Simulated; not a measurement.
# Sb_Li (site 1) in Li5SbO5 (C2/m), charge +3, part 3 of 3

How does the lattice of Li5SbO5 (C2/m) respond to Sb_Li (site 1) at charge +3, and which states lie at the filling edge? The model is a cell of 88 host atoms with 1 Li taken out and 1 Sb put in.

Plane-wave PAW DFT, PBEsol; relaxation and single points of a defect supercell at fixed charge in a uniform background.

So far. Step 2 (Relaxing the atoms, PBEsol): After 80 cycles the residual stands at 0.0061, against 0.77 at cycle 41 and a least value of 0.0028. The cap of 80 cycles in the input ended the loop.

### Step 4. Levels and charges at this geometry

Level of this step: plane-wave PAW DFT, PBEsol; single point of a charged defect supercell on the structure relaxed with PBEsol.

Defect states can disperse in a cell of this size, so the energy is taken again at a 2×2×2 shifted mesh, on the relaxed structure. This run also reports how far each state near the gap is spread, and the spin density at the nuclei.

The sampling is now a 2×2×2 shifted mesh.

Contents of qp3_M1.point/input.yaml:

```yaml
crystal:
  checkpoint: "../qp3_M1.relax_smeared.run"
  host: checkpoint
total_charge: 3
basis:
  ecutwfc: 420
  xc_grid: 2
hamiltonian:
  xc: pbesol
kpoints:
  mp_grid: { grid: [2, 2, 2], shift: [0.5, 0.5, 0.5] }
magnetization:
  spin_polarized: true
  initial_magnetization: 1
  spin_locking: { lock_magnetization: hard }
scf:
  occupations: { method: fermi_dirac, width: 0.01 }
  max_iter: 80
output:
  forces: true
  eigenvalues: true
  charged_corrections:
    epsilon: [3.28, 3.42, 3.24]
    static_epsilon: [[14.06, 0.0, 0.71], [0.0, 11.71, 0.0], [0.71, 0.0, 10.3]]
    defect_position: [0.655726, 0.655726, 0.569986]
  eigenstates: { localisation: true }
  populations: true
  efg: {}
checkpoint:
  read: "../qp3_M1.relax_smeared.run"
  write: "../qp3_M1.point.run"
  compress: false
  write_wavefunctions: false
  write_every: 100000
```

On the command line:

```sh
$ dft run input.yaml --threads 4 --pin off --max-ram 7536MiB --backend cpu --events-out ev --progress --plain --runs-dir out
```

Numbers of over 12 decimals in the logs are rounded to 6 here.

The program printed:

```text
[...]
crystal.checkpoint: the structure is that of <dir>, a `relax` run, at its step 14: its result, under pbesol at a charge of 3 e; 88 atoms read, 0 with a starting moment; crystal.structure_sha256 for this input is
Sb: output.efg is read without spin–orbit coupling, which moves field gradients at and beside such atoms by some per cent and up to a factor of two; PAW files take it under magnetization.noncollinear and magnetization.spin_orbit
[...]
Crystal: 88 atoms, lattice volume = 855.080 Å³
Basis set: ecut = 420 eV, 16739 PW (Γ), exchange–correlation on 144×144×160 points (8 copies of the dense FFT grid, shifted against one another)
Bands: 333, of which v1, the nominal top of the filled ones, is band 245 counted from 1 (244 counted from 0)
Symmetry: 1 space group operations
[...]
k-points: 4 of 8 (time reversal used)
[...]
Stability of the state it starts from, as read at its close in the collinear treatment: not read negative (Ritz values of 1 − χ₀K, real part plus size of imaginary part, from 1.1 to 1.2, by its mixing steps under no symmetry); [...]
Starting moments: Σ|m| = 1 μB on 88 of 88 sites; this step starts from the density that it was given
[...]
iter 1 solved again at ethr=1.69e-6 eV; its pass at ethr=3.10e-3 eV (dr2=8.28e-3 eV) is discarded
[...]
SCF iter   9: F=-88107.207552 eV  HF=-88107.207552 eV  |F-HF|=8.73e-11  |Δ(HF+E_count)|=   1.86e-8  Δρ=4.90e-7 (↑4.90e-7 ↓4.87e-7)  dr2=8.35e-9  dr2_m=5.94e-11  M=1.000 μB ∫|m|=1.085 μB  ethr=4.45e-12  ⟨swp⟩=3.0  Hψ=5201  notcnv=0
SCF 1 converged in 9 iterations: F = -88107.207552 eV  dr2 = 8.35e-9
[...]
SCF converged after 9 iterations
[...]
Magnetization: 1.0000 μB (245.0000 up, 244.0000 down)
Absolute magnetization: 1.0883 μB (∫|ρ↑−ρ↓|, with the PAW one-centre terms)
[...]
Per-site moments (μB) at R_I (Å): [(-1.7177487832183007e-5, 0.768849), (5.4071399575341386e-5, 0.794549), (0.000249901, 0.836086), [... 85 left out ...]
Free energy (F): -88107.207552 eV
[...]
Internal energy: -88107.207552 eV  (E = F + TS)
E sigma→0 (E₀):  -88107.207552 eV
Fermi energy:    5.970840 (↑ 7.092808, ↓ 5.903116) eV
[...]
--- Forces (eV/Å), atoms counted from 1 ---
  atom   1  Li    -0.00181073     0.00017019     0.00610435
  atom   2  Li    -0.00130024     0.00144807     0.00060574
  [... 22 atoms left out ...]
  atom  25  Li    -0.01249452     0.00165726     0.00659407
  [... 18 atoms left out ...]
  atom  44  O     -0.01786308     0.01960927    -0.02079405
  [... 2 atoms left out ...]
  atom  47  Li    -0.00836627    -0.00080247     0.00552591
  [... 12 atoms left out ...]
  atom  60  Li    -0.00276453    -0.00694461    -0.01097903
  [... 5 atoms left out ...]
  atom  66  O     -0.02065735    -0.01589110    -0.02057011
  atom  67  Li     0.00160426    -0.00049707    -0.00794831
  [... 5 atoms left out ...]
  atom  73  O     -0.03667491    -0.00641642     0.03580227
  [... 7 atoms left out ...]
  atom  81  Sb     0.07558932    -0.00538872    -0.04102187
  [... 3 atoms left out ...]
  atom  85  O      0.00584014     0.00388002    -0.01778466
  [... 1 atom left out ...]
  atom  87  O      0.00272373     0.01174725    -0.04103814
  [... 1 atom left out ...]
  max |Σ_I F_I| component: 3.20e-5 eV/Å
--- PAW observables at the nuclei: V_zz in 10²¹ V/m², potentials from the cell's mean, atoms counted from 1 ---
  [... 48 lines on atoms farther from the defect left out ...]
  atom  25  Li V_zz =    +0.230300   η = 0.5430   by run symmetry: allowed
            electrostatic potential = -169.554557 V   contact ρ = 93.041386 e/Å³   contact ρ_s (e/Å³): all electrons +0.000072, valence +0.000112
  [... 36 lines on atoms farther from the defect left out ...]
  atom  44  O  V_zz =    -7.341682   η = 0.8387   by run symmetry: allowed
[...]
atom  47  Li V_zz =    +0.235212   η = 0.1578   by run symmetry: allowed
[...]
atom  60  Li V_zz =    +0.266862   η = 0.7431   by run symmetry: allowed
[...]
atom  66  O  V_zz =    -6.974673   η = 0.8368   by run symmetry: allowed
[...]
atom  67  Li V_zz =    +0.209693   η = 0.0281   by run symmetry: allowed
[...]
atom  73  O  V_zz =    -7.505209   η = 0.8240   by run symmetry: allowed
[...]
atom  81  Sb V_zz =    -9.035001   η = 0.8713   by run symmetry: allowed
[...]
atom  85  O  V_zz =    -8.865763   η = 0.3970   by run symmetry: allowed
[...]
atom  87  O  V_zz =    +7.443927   η = 0.9709   by run symmetry: allowed
[...]
--- Charged-cell corrections in eV (Makov–Payne, q = +3.000 e, ε = [3.280, 3.420, 3.240] of the electrons, [[14.060, 0.000, 0.710], [0.000, 11.710, 0.000], [0.710, 0.000, 10.300]] with the ions) ---
[...]
F Makov-Payne    = n/a  (the rows are of the electrons' constant alone; dft place-levels tells what screens the charge)
[...]
--- Band table (eV; the first three rows and the last of 8) ---
[...]
[... further k-points left out ...]
--- Löwdin populations: 88 sites ---
  site symbol       q [e]    m [muB]
     0     Li      2.2513     0.0000
     1     Li      2.2402    -0.0000
  [... 22 atoms left out ...]
    24     Li      2.2574     0.0025
  [... 18 atoms left out ...]
    43      O      6.9048     0.1466
  [... 2 atoms left out ...]
    46     Li      2.2574     0.0024
  [... 12 atoms left out ...]
    59     Li      2.2526     0.0003
  [... 5 atoms left out ...]
    65      O      6.9055     0.1377
    66     Li      2.2576     0.0034
  [... 5 atoms left out ...]
    72      O      6.9055    -0.0073
  [... 7 atoms left out ...]
    80     Sb     13.3038     0.3741
  [... 3 atoms left out ...]
    84      O      6.8478     0.0727
  [... 1 atom left out ...]
    86      O      6.8700     0.0972
  [... 1 atom left out ...]
  spilling = 0.008992 (of n_electrons = 489.000000)
```

Elapsed: 4.5 min, on 4 threads of Arm Neoverse V1, shared host; peak memory 5.6 GiB.

Under PBEsol at a 2×2×2 shifted mesh the largest force component on this structure is 0.08 eV/Å.

States next to the filling edge at the first k-point, on the run's own zero (eigenstates.tsv). The participation number counts the atoms that a state is spread over, of 88; bands count from 0.

```csv
spin,band,energy (eV),occupation,participation,largest share on,share
down,238,5.226,1.00,24.3,O54,0.07
down,239,5.346,1.00,25.7,O18,0.06
down,240,5.417,1.00,12.9,O74,0.13
down,241,5.471,1.00,11.9,O30,0.15
down,242,5.538,1.00,11.2,O8,0.15
down,243,5.553,1.00,10.6,O30,0.17
down,244,6.268,0.00,7.2,Sb81,0.29
down,245,8.650,0.00,29.6,Sb61,0.08
down,246,8.941,0.00,23.3,Sb83,0.11
down,247,9.427,0.00,38.1,Sb50,0.06
down,248,9.752,0.00,28.5,Sb72,0.07
up,239,5.340,1.00,24.9,O54,0.07
up,240,5.356,1.00,18.5,O74,0.12
up,241,5.468,1.00,12.1,O30,0.14
up,242,5.528,1.00,12.7,O74,0.13
up,243,5.550,1.00,10.5,O30,0.18
up,244,5.699,1.00,11.4,Sb81,0.22
up,245,8.600,0.00,29.4,Sb61,0.08
up,246,8.918,0.00,23.1,Sb83,0.11
up,247,9.418,0.00,38.4,Sb50,0.06
up,248,9.740,0.00,31.0,Sb72,0.07
up,249,9.982,0.00,15.6,Sb81,0.19
```

Under PBEsol at the first k-point of a 2×2×2 shifted mesh, the highest filled state is spin up, spread over 11 of 88 atoms, and the lowest empty one, 0.57 eV above it, is spin down, spread over 7 of 88 atoms.

Löwdin populations of the atoms near the centre, and their excess over far atoms of the same element, which can also hold differences between inequivalent host sites (the log counts sites from 0):

```csv
atom,distance from the centre (Å),electrons,excess
Sb81,0.38,13.304,0.446
O73,1.67,6.905,-0.138
O85,2.03,6.848,-0.195
O66,2.04,6.906,-0.138
O44,2.05,6.905,-0.138
O87,2.11,6.870,-0.173
Li25,2.72,2.257,0.004
Li47,2.76,2.257,0.004
```

The largest moments in the atoms' spheres: O44 0.13, O66 0.13, O87 0.09, Sb81 0.09, O85 0.07, O42 0.03 μB.

Isotropic hyperfine couplings from the contact spin densities (Fermi contact term with core polarisation, no dipolar part), the largest:

```csv
atom,isotope,distance from the centre (Å),contact spin density (e/Å³),A (MHz)
Sb81,121Sb,0.38,42.0,6704.1
O44,17O,2.05,0.368,-33.1
O66,17O,2.04,0.339,-30.5
O87,17O,2.11,0.323,-29.0
O85,17O,2.03,0.185,-16.6
Sb61,121Sb,3.12,-0.103,-16.5
Sb39,121Sb,3.12,-0.102,-16.3
Sb50,121Sb,5.13,-0.0623,-9.9
Sb28,121Sb,5.13,-0.0565,-9.0
Sb83,121Sb,2.92,0.0447,7.1
```

### Step 5. Summary of results

```json
{
 "charge": "+3",
 "total moment": "1.00 μB, locked in the input",
 "energy gained in the first finished relaxation of this state as set up": "4.68 eV, from the randomly displaced start",
 "largest displacement from the ideal sites": "0.37 Å",
 "neighbours of Sb81": "O 2.04, O 2.04, O 2.04, O 2.04, O 2.13, Li 2.82, Li 2.88 Å",
 "move of Sb81 off its site": "0.37 Å",
 "highest filled state at the first k-point": "spin up, spread over 11 of 88 atoms",
 "lowest empty state at the first k-point": "0.57 eV above it, spin down, spread over 7 of 88 atoms",
 "largest moment in an atom's sphere": "0.13 μB on O44; 1 other comes within a tenth of that",
 "largest contact hyperfine coupling": "6704 MHz (121Sb, Sb81)"
}
```

At charge +3 the cell relaxes by 4.68 eV from its start (a figure that depends in part on that start) in its first finished relaxation; after the last one (PBEsol) atoms stand up to 0.37 Å from the ideal sites; at the first k-point the highest filled state is spread over 11 of 88 atoms and the lowest empty one lies 0.57 eV above it. The energy fell by 4.677 eV from the randomly displaced start; against the sites as typed, Sb81 ends farthest off, by 0.37 Å, once the mean shift is taken out. Fixed occupations did not converge here, and a width of 0.01 eV did. What this leaves open: the images are only 8.1 Å apart; PBEsol makes the gap too small and tends to spread out bound carriers; spin–orbit coupling, which can matter with heavy atoms, is left out.

[Logs are printed without paths, hosts, clocks, repeated set-up lines and the standing remarks that a program may print on its own settings, such as how far it seeks lower states.]

[Hosts, paths, dates, database ids (printed as entryN), source tags and the programs' standing remarks are cut or masked in the printed files.]

[A defect's name tells the site on which it was built; relaxed atoms can leave that site.]

[For some hosts the program warned that the k-mesh of the response run may be too coarse for force constants and the static dielectric constant; such warnings are not shown here.]
